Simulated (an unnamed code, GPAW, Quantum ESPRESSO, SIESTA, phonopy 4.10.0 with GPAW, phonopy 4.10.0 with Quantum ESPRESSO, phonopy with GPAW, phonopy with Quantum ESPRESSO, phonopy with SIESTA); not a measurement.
# Beryllium (P6_3/mmc): bases and programs for finite displacements

Wanted: supercells of Beryllium (P6_3/mmc) of one size, with several sources of forces.

Method: DFT LDA, scalar-relativistic, plane waves, JTH PAW pseudopotentials (first level), in Quantum ESPRESSO 7.5.

Report form: the programs' logs are mostly left out.

### Step 1. Starting point

Symmetry: P6_3/mmc, No. 194, hexagonal system. The conventional cell has a = 2.285 Å, b = 2.285 Å, c = 3.584 Å, α = 90.00°, β = 90.00°, γ = 120.00°. Be has 12 Be at 2.23 to 2.29 Å nearest.

### Step 2. A first look

A cheap run with smearing and empty bands tells whether the crystal has a gap, which sets the smearing width and the k meshes later on.

This step: DFT LDA, scalar-relativistic, plane waves, PAW; PAW set soft_1 (unnamed code).

Input file input.yaml:

```yaml
crystal:
  lattice:
    - [2.2853, 0.0, 0.0]
    - [-1.14265, 1.9791278553, 0.0]
    - [0.0, 0.0, 3.5842]
  atoms:
    - { symbol: Be, position: [0.3333333333, 0.6666666667, 0.25] }
    - { symbol: Be, position: [0.6666666667, 0.3333333333, 0.75] }
kpoints:
  mp_grid: { grid: [9, 9, 6] }
hamiltonian:
  xc: lda
  pseudopotentials: { kind: paw, paw: { folder: soft_1 }, xc_functional: pbe }
scf:
  occupations: { method: gaussian, width: 0.1 }
output:
  forces: true
  stress: true
  eigenvalues: true
```

Launch:

```console
$ dft run input.yaml --threads 4 --pin off --max-ram 9216MiB --backend cpu --events-out ev --progress --plain --runs-dir out
```

The job ended after 2.1 s (4 threads of Intel Xeon at 2.70GHz, shared host; peak memory 0.26 GiB).

Worked out from the results:

| Quantity | Value |
| --- | --- |
| pressure | -8.356 GPa |
| volume per atom | 8.105 Å³ |
| gap on the k-mesh | 0 eV |

No gap opens on this mesh, so smearing is kept; the start stands at -8.4 GPa.

### Step 3. The level's own cell, Quantum ESPRESSO LDA

A level has its own equilibrium cell, which is sought here; levels that aren't relaxed below take the first one's cell. Plane waves with JTH PAW potentials: the basis doesn't move with the atoms and converges with the cutoff.

This step: DFT LDA, scalar-relativistic, plane waves, JTH PAW pseudopotentials (Quantum ESPRESSO 7.5).

Input file relax.py:

```python
import os
import numpy as np
from ase.io import read, write
from ase.calculators.espresso import Espresso, EspressoProfile
from ase.constraints import FixSymmetry
from ase.optimize import BFGS
from ase.filters import FrechetCellFilter

def calculator(label):
    return Espresso(profile=EspressoProfile(command='mpirun -n 4 pw.x -nk 4', pseudo_dir=os.path.abspath('pseudo')), directory=label,
                    pseudopotentials={'Be': 'Be.upf'}, kpts=(22, 22, 12),
                    input_data=dict(ecutwfc=68.0, ecutrho=340.0, occupations='smearing', smearing='fd', degauss=0.00735, conv_thr=1e-10,
                                    mixing_beta=0.7, electron_maxstep=200, tprnfor=True, tstress=True))

atoms = read('POSCAR')
atoms.set_constraint(FixSymmetry(atoms, symprec=1e-3))
atoms.calc = calculator('relax')
opt = BFGS(FrechetCellFilter(atoms), trajectory='relax.traj')
if not opt.run(fmax=0.002, steps=80):
    raise RuntimeError('relaxation not converged')
print('cell', atoms.cell.cellpar().round(4), 'volume per atom', round(atoms.get_volume() / len(atoms), 4))
```

Input file POSCAR:

```
Be
 1.0000000000000000
     2.2852999999999999    0.0000000000000000    0.0000000000000000
    -1.1426499999999999    1.9791278553000000    0.0000000000000000
     0.0000000000000000    0.0000000000000000    3.5842000000000001
 Be 
   2
Direct
  0.3333333333000000  0.6666666667000000  0.2500000000000000
  0.6666666667000000  0.3333333333000000  0.7500000000000001
```

Launch:

```console
$ python relax.py
```

Step by step:

```csv
step,energy less that of the first step (eV),volume (Å³)
1,0.0000,16.21
2,-0.0070,16.07
3,-0.0295,15.04
4,-0.0296,15.09
5,-0.0297,15.10
6,-0.0297,15.10
7,-0.0297,15.09
```

```csv
"conventional cell, symmetrised",before,after,change
a (Å),2.285,2.226,-2.6 %
b (Å),2.285,2.226,-2.6 %
c (Å),3.584,3.518,-1.9 %
volume (Å³/atom),8.11,7.55,-6.9 %
```

Final coordinates:

```
CELL_PARAMETERS angstrom
2.22596 0.00000 0.00000
-1.11298 1.92774 0.00000
0.00000 0.00000 3.51767
ATOMIC_POSITIONS crystal
Be 0.33333 0.66667 0.25000
Be 0.66667 0.33333 0.75000
```

Numbers from this step:

```yaml
volume_per_atom: 7.547 Å³
```

The cutoff is raised for this step, since the stress converges more slowly than the forces and a low one would shrink the cell.

### Step 4. Displaced cells, Quantum ESPRESSO LDA (own cell)

Moving one atom of a 2×2×2 supercell by 0.02 Å and reading all forces gives a row of force constants; symmetry keeps the number of cells small.

Input file forces.py:

```python
import os
import numpy as np
from ase.io import read, write
from ase.calculators.espresso import Espresso, EspressoProfile
from glob import glob

def calculator(label):
    return Espresso(profile=EspressoProfile(command='mpirun -n 4 pw.x -nk 4', pseudo_dir=os.path.abspath('pseudo')), directory=label,
                    pseudopotentials={'Be': 'Be.upf'}, kpts=(9, 9, 5),
                    input_data=dict(ecutwfc=50.0, ecutrho=250.0, occupations='smearing', smearing='fd', degauss=0.00735, conv_thr=1e-10,
                                    mixing_beta=0.7, electron_maxstep=200, tprnfor=True, tstress=False))

forces = []
for name in sorted(glob('POSCAR-*')):
    atoms = read(name, format='vasp')
    atoms.calc = calculator(name.replace('POSCAR', 'disp'))
    forces.append(atoms.get_forces())
    print(name, 'energy', round(atoms.get_potential_energy(), 6), 'eV  largest force', round(float(abs(forces[-1]).max()), 5), 'eV/A', flush=True)
np.save('forces.npy', np.array(forces))
```

Input file POSCAR:

```
Be
 1.0000000000000000
     2.2259569943813444    0.0000000000000000    0.0000000000000000
    -1.1129784971906722    1.9277353048658983    0.0000000000000000
     0.0000000000000000    0.0000000000000000    3.5176710999999998
 Be 
   2
Direct
  0.3333333333333334  0.6666666666666667  0.2500000000000000
  0.6666666666666667  0.3333333333333334  0.7500000000000000
```

Input file displace.py:

```python
import phonopy
from phonopy.interface.calculator import read_crystal_structure, write_supercells_with_displacements

cell, info = read_crystal_structure('POSCAR', interface_mode='vasp')
ph = phonopy.Phonopy(cell, supercell_matrix=[2, 2, 2], primitive_matrix='P')
ph.generate_displacements(distance=0.02)
write_supercells_with_displacements('vasp', ph.supercell, ph.supercells_with_displacements)
ph.save('phonopy_disp.yaml')
print(len(ph.supercells_with_displacements), 'displaced supercells of', len(ph.supercell), 'atoms')
```

Launch:

```console
$ python displace.py
$ python forces.py
```

The largest force component is 0.17 eV/Å. The forces are taken at 50 Ry, well under the cutoff of the relaxation, so they carry a larger basis error.

### Step 5. From forces to phonons, Quantum ESPRESSO LDA (own cell)

Forces over shifts give the constants, symmetry fills in the rest, and the drift of the forces is removed so that the acoustic modes vanish at Γ. Only wavevectors that fit the supercell are exact.

Input file phonons.py:

```python
import numpy as np
import phonopy

ph = phonopy.load('phonopy_disp.yaml', produce_fc=False, is_nac=False)
f = np.load('forces.npy')
ph.forces = f - f.mean(axis=1, keepdims=True)
ph.produce_force_constants()
ph.symmetrize_force_constants()
ph.run_mesh([2, 2, 2], is_gamma_center=True)
for q, w, x in zip(ph.mesh.qpoints, ph.mesh.weights, ph.mesh.frequencies):
    print('q', np.round(q, 4), 'weight', w, 'THz', np.round(x, 3))
ph.run_mesh([15, 15, 15], is_gamma_center=True)
ph.run_thermal_properties(temperatures=[100, 300], cutoff_frequency=0.05)
for t, F, S, C in zip(*ph.thermal_properties.thermal_properties):
    print(f'T {t:.0f} K  F {F:.3f} kJ/mol  S {S:.3f} J/K/mol  Cv {C:.3f} J/K/mol')
```

Launch:

```console
$ python phonons.py
```

Worked out from the results:

| Quantity | Value |
| --- | --- |
| share of modes beyond 3i cm⁻¹ on the dense interpolated mesh | 0 |
| lowest frequency on the path | 0 cm⁻¹ |
| highest optical zone-centre mode (no LO-TO term) | 715.7 cm⁻¹ |
| lowest optical zone-centre mode | 481.8 cm⁻¹ |
| lowest mode on the q mesh (acoustic ones at the zone centre apart) | 369.3 cm⁻¹ |

No LO-TO term; unit eigenvectors of the mass-weighted matrix. Modes at Γ:

```csv
mode,frequency (cm⁻¹)
1,0.0
2,0.0
3,0.0
4,481.8
5,481.8
6,715.7
```

Displacements in mode 4 (481.8 cm⁻¹), the largest set to 1:
```
Be1  1.00  0.72  0.00
Be2 -1.00 -0.72  0.00
```

Displacements in mode 6 (715.7 cm⁻¹), the largest set to 1:
```
Be1  0.00  0.00  1.00
Be2  0.00  0.00 -1.00
```

Frequencies (cm⁻¹) at each irreducible wavevector; negative means imaginary. Frequencies by wavevector:

```csv
q (fractions),star,mode 1,mode 2,mode 3,mode 4,mode 5,mode 6
0 0 0,1,0,0,0,481.8,481.8,715.7
-0.5 0 0,3,423.2,435,596.7,599.8,625.8,638.6
0 0 -0.5,1,369.3,369.3,369.3,369.3,519.1,519.1
-0.5 0 -0.5,3,513.8,513.8,537.3,537.3,675.9,675.9
```

Phonopy, no LO-TO term. The phonon branches at the labelled points (cm⁻¹):

```csv
point,branch 1,branch 2,branch 3,branch 4,branch 5,branch 6
Γ,0,0,0,482,482,716
halfway,273,298,418,545,584,674
M,423,435,597,600,626,639
halfway,461,473,579,606,615,647
K,524,524,537,602,602,660
halfway,311,351,454,569,598,660
Γ,0,0,0,482,482,716
halfway,210,210,286,456,456,666
A,369,369,369,369,519,519
halfway,447,447,475,475,592,592
L,514,514,537,537,676,676
halfway,516,516,565,565,672,672
H,521,521,593,593,667,667
halfway,465,465,498,498,609,609
A,369,369,369,369,519,519
jump to L,514,514,537,537,676,676
halfway,450,482,572,575,642,668
M,423,435,597,600,626,639
jump to H,521,521,593,593,667,667
halfway,523,523,552,634,634,640
K,524,524,537,602,602,660
```

The lowest mode on the 2×2×2 mesh, acoustic ones at Γ apart, lies at 369 cm⁻¹.

### Step 6. The level's own cell, GPAW LDA

A level has its own equilibrium cell, which is sought here; levels that aren't relaxed below take the first one's cell. Plane waves don't move with the atoms and converge with the cutoff; the PAW setups add fixed atomic parts.

This step: DFT LDA, scalar-relativistic, plane waves, GPAW PAW setups (GPAW 26.7.0).

Input file relax.py:

```python
import os
import numpy as np
from ase.io import read, write
from gpaw import GPAW, PW, FermiDirac
from ase.constraints import FixSymmetry
from ase.optimize import BFGS
from ase.filters import FrechetCellFilter

def calculator(label):
    return GPAW(mode=PW(850), xc='LDA', kpts={'size': (22, 22, 12), 'gamma': True}, occupations=FermiDirac(0.1),
                convergence={'forces': 1e-4, 'density': 1e-7}, maxiter=200, txt=label + '.txt')

atoms = read('POSCAR')
atoms.set_constraint(FixSymmetry(atoms, symprec=1e-3))
atoms.calc = calculator('relax')
opt = BFGS(FrechetCellFilter(atoms), trajectory='relax.traj')
if not opt.run(fmax=0.002, steps=80):
    raise RuntimeError('relaxation not converged')
print('cell', atoms.cell.cellpar().round(4), 'volume per atom', round(atoms.get_volume() / len(atoms), 4))
```

POSCAR is that of step 4.

Launch:

```console
$ mpirun -n 4 gpaw python relax.py
```

The steps of the relaxation:

```csv
step,energy less that of the first step (eV),volume (Å³)
1,0.0000,15.09
2,-0.0002,15.12
3,-0.0008,15.26
4,-0.0008,15.26
5,-0.0008,15.27
```

```csv
"conventional cell, symmetrised",before,after,change
a (Å),2.226,2.235,+0.4 %
b (Å),2.226,2.235,+0.4 %
c (Å),3.518,3.530,+0.4 %
volume (Å³/atom),7.55,7.63,+1.1 %
```

The relaxed structure:

```
Be
1.0
     2.23462    0.00000    0.00000
    -1.11731    1.93524    0.00000
     0.00000    0.00000    3.53006
Be
2
Direct
  0.33333 0.66667 0.25000
  0.66667 0.33333 0.75000
```

Worked out from the results:

| Quantity | Value |
| --- | --- |
| volume per atom | 7.633 Å³ |

Its volume is 1.1 % above that of the first level. The cutoff is raised for this step, since the stress converges more slowly than the forces and a low one would shrink the cell.

### Step 7. Displaced cells, GPAW LDA (own cell)

Input file forces.py:

```python
import os
import numpy as np
from ase.io import read, write
from gpaw import GPAW, PW, FermiDirac
from glob import glob
from ase.parallel import parprint, world

def calculator(label):
    return GPAW(mode=PW(650), xc='LDA', kpts={'size': (9, 9, 5), 'gamma': True}, occupations=FermiDirac(0.1),
                convergence={'forces': 1e-4, 'density': 1e-7}, maxiter=200, txt=label + '.txt')

forces = []
for name in sorted(glob('POSCAR-*')):
    atoms = read(name, format='vasp')
    atoms.calc = calculator(name.replace('POSCAR', 'disp'))
    forces.append(atoms.get_forces())
    parprint(name, 'energy', round(atoms.get_potential_energy(), 6), 'eV  largest force', round(float(abs(forces[-1]).max()), 5), 'eV/A', flush=True)
if world.rank == 0:
    np.save('forces.npy', np.array(forces))
```

Input file POSCAR:

```
Be
 1.0000000000000000
     2.2346197915708590    0.0000000000000000    0.0000000000000000
    -1.1173098957854299    1.9352375072998507    0.0000000000000000
     0.0000000000000000    0.0000000000000000    3.5300581999999996
 Be 
   2
Direct
  0.3333333333333334  0.6666666666666667  0.2500000000000000
  0.6666666666666666  0.3333333333333334  0.7500000000000000
```

displace.py is that of step 4.

Launch:

```console
$ python displace.py
$ mpirun -n 4 gpaw python forces.py
```

Worked out from the results:

- net force left over, by displaced cell: 0 eV/Å

The largest force component is 0.16 eV/Å. The forces are taken at 650 eV, well under the cutoff of the relaxation, so they carry a larger basis error.

### Step 8. From forces to phonons, GPAW LDA (own cell)

phonons.py is that of step 5.

Launch:

```console
$ python phonons.py
```

Numbers from this step:

| Quantity | Value |
| --- | --- |
| highest optical zone-centre mode (no LO-TO term) | 706.8 cm⁻¹ |
| lowest optical zone-centre mode | 477.7 cm⁻¹ |
| lowest mode on the q mesh (acoustic ones at the zone centre apart) | 366.7 cm⁻¹ |

No LO-TO term; unit eigenvectors of the mass-weighted matrix. Modes at Γ:

```csv
mode,frequency (cm⁻¹)
1,0.0
2,0.0
3,0.0
4,477.7
5,477.7
6,706.8
```

Frequencies (cm⁻¹) at each irreducible wavevector; negative means imaginary. Frequencies by wavevector:

```csv
q (fractions),star,mode 1,mode 2,mode 3,mode 4,mode 5,mode 6
0 0 0,1,0,0,0,477.7,477.7,706.8
-0.5 0 0,3,419.4,429.7,588,591.9,616.9,630.7
0 0 -0.5,1,366.7,366.7,366.7,366.7,513.3,513.3
-0.5 0 -0.5,3,507.5,507.5,531.6,531.6,667.6,667.6
```

Phonopy, no LO-TO term. The phonon branches at the labelled points (cm⁻¹):

```csv
point,branch 1,branch 2,branch 3,branch 4,branch 5,branch 6
Γ,0,0,0,478,478,707
halfway,269,295,413,539,577,665
M,419,430,588,592,617,631
halfway,455,468,570,598,607,639
K,517,517,530,594,594,652
halfway,307,347,448,562,590,652
Γ,0,0,0,478,478,707
halfway,209,209,283,453,453,658
A,367,367,367,367,513,513
halfway,443,443,470,470,585,585
L,508,508,532,532,668,668
halfway,510,510,558,558,664,664
H,515,515,585,585,659,659
halfway,460,460,492,492,602,602
A,367,367,367,367,513,513
jump to L,508,508,532,532,668,668
halfway,446,478,565,568,633,660
M,419,430,588,592,617,631
jump to H,515,515,585,585,659,659
halfway,517,517,545,626,626,631
K,517,517,530,594,594,652
```

The highest mode goes from 716 cm⁻¹ in the first level to 707 cm⁻¹, in a cell 1.1 % larger, which alone would push it that way.

### Step 9. Side by side: Quantum ESPRESSO LDA JTH PAW 50 (own cell) and GPAW LDA 650 (own cell)

Modes are matched by rank at each shared wavevector, so modes of unlike symmetry can be paired where their order differs.

Worked out from the results:

| Item | Value |
| --- | --- |
| root-mean-square difference | 6.23 cm⁻¹ |
| largest difference | 8.94 cm⁻¹ |
| root-mean-square difference on the path | 6.4 cm⁻¹ |
| largest difference on the path | 9 cm⁻¹ |

The 12 of 21 modes that differ most. Frequencies side by side:

```csv
q (reciprocal lattice),mode,Quantum ESPRESSO LDA JTH PAW 50 (own cell) (cm⁻¹),GPAW LDA 650 (own cell) (cm⁻¹)
0 0 0,6,715.7,706.8
-0.5 0 0,3,596.7,588
-0.5 0 0,4,599.8,591.9
-0.5 0 0,5,625.8,616.9
-0.5 0 0,6,638.6,630.7
0 0 -0.5,5,519.1,513.3
0 0 -0.5,6,519.1,513.3
-0.5 0 -0.5,1,513.8,507.5
-0.5 0 -0.5,2,513.8,507.5
-0.5 0 -0.5,3,537.3,531.6
-0.5 0 -0.5,5,675.9,667.6
-0.5 0 -0.5,6,675.9,667.6
```

Lines: Quantum ESPRESSO LDA JTH PAW 50 (own cell). Phonon branches along the path, in cm⁻¹:

(Unchanged from step 5.)

The same for GPAW LDA 650 (own cell):

```csv
point,branch 1,branch 2,branch 3,branch 4,branch 5,branch 6
Γ,0,0,0,478,478,707
M,419,430,588,592,617,631
K,517,517,530,594,594,652
Γ,0,0,0,478,478,707
A,367,367,367,367,513,513
L,508,508,532,532,668,668
H,515,515,585,585,659,659
A,367,367,367,367,513,513
L,508,508,532,532,668,668
M,419,430,588,592,617,631
H,515,515,585,585,659,659
K,517,517,530,594,594,652
```

Differences on the mesh leave out the acoustic modes at Γ and count each listed wavevector once.

The largest difference on the solved modes is 8.9 cm⁻¹, 1.2 % of the first level's highest frequency, between 716 and 707 cm⁻¹ as paired by rank.

### Step 10. The level's own cell, SIESTA LDA DZP

A level has its own equilibrium cell, which is sought here; levels that aren't relaxed below take the first one's cell. Strictly confined atomic orbitals (DZP) keep the basis small; forces then carry an error of the basis and a ripple from the real-space grid.

This step: DFT LDA, numerical atomic orbitals (DZP), PseudoDojo norm-conserving pseudopotentials converted to PSML (SIESTA 5.4.2).

Input file relax.py:

```python
import os
import numpy as np
from ase.io import read, write
from ase.units import Rydberg
from ase.calculators.siesta import Siesta
from ase.calculators.siesta.parameters import Species
from ase.constraints import FixSymmetry
from ase.optimize import BFGS
from ase.filters import FrechetCellFilter

def calculator(label):
    return Siesta(label='siesta', directory=label, command='mpirun -n 4 siesta < PREFIX.fdf > PREFIX.out', xc='PW92', basis_set='DZP',
                  energy_shift=0.005 * Rydberg, mesh_cutoff=800 * Rydberg, spin='non-polarized', pseudo_path=os.path.abspath('pseudo'), symlink_pseudos=True,
                  species=[Species(symbol=e, basis_set='DZP', pseudopotential=e + '.psml') for e in ['Be']],
                  fdf_arguments={'kgrid.MonkhorstPack': ['22 0 0 0.0', '0 22 0 0.0', '0 0 12 0.0'], 'SCF.DM.Tolerance': 1e-6, 'MaxSCFIterations': 200, 'SCF.MustConverge': True,
                                 'ElectronicTemperature': '0.1 eV', 'SCF.Mixer.Weight': 0.2, 'SCF.Mixer.History': 8, 'Diag.ParallelOverK': True, 'PAO.Polarization.NonPerturbative': True,
                                 'Grid.CellSampling': ['0.5 0.5 0.0', '0.5 0.0 0.5', '0.0 0.5 0.5']})

atoms = read('POSCAR')
atoms.set_constraint(FixSymmetry(atoms, symprec=1e-3))
atoms.calc = calculator('relax')
opt = BFGS(FrechetCellFilter(atoms), trajectory='relax.traj')
if not opt.run(fmax=0.002, steps=80):
    raise RuntimeError('relaxation not converged')
print('cell', atoms.cell.cellpar().round(4), 'volume per atom', round(atoms.get_volume() / len(atoms), 4))
```

Input file POSCAR:

```
Be
 1.0000000000000000
     2.2259569943813444    0.0000000000000000    0.0000000000000000
    -1.1129784971906722    1.9277353048658983    0.0000000000000000
     0.0000000000000000    0.0000000000000000    3.5176710999999998
 Be 
   2
Direct
  0.3333333333333334  0.6666666666666667  0.2500000000000000
  0.6666666666666667  0.3333333333333334  0.7500000000000000
```

Launch:

```console
$ python relax.py
```

The steps of the relaxation:

```csv
step,energy less that of the first step (eV),volume (Å³)
1,0.0000,15.09
2,-0.0001,15.10
3,-0.0002,15.16
4,-0.0002,15.16
```

```csv
"conventional cell, symmetrised",before,after,change
a (Å),2.226,2.227,+0.1 %
b (Å),2.226,2.227,+0.1 %
c (Å),3.518,3.529,+0.3 %
volume (Å³/atom),7.55,7.58,+0.5 %
```

The relaxed structure:

```
CELL_PARAMETERS angstrom
2.22727 0.00000 0.00000
-1.11364 1.92887 0.00000
0.00000 0.00000 3.52935
ATOMIC_POSITIONS crystal
Be 0.33333 0.66667 0.25000
Be 0.66667 0.33333 0.75000
```

Worked out from the results:

| Quantity | Value |
| --- | --- |
| volume per atom | 7.581 Å³ |

Its volume is 0.5 % above that of the first level.

[end of part 1 of 2]

[Host names and launcher messages were left out of these logs when they were recorded.]

[Logs are printed without paths, hosts, clocks, repeated set-up lines and the standing remarks that a program may print on its own settings, such as how far it seeks lower states.]

[Hosts, paths, dates, database ids (printed as entryN), source tags and the programs' standing remarks are cut or masked in the printed files.]
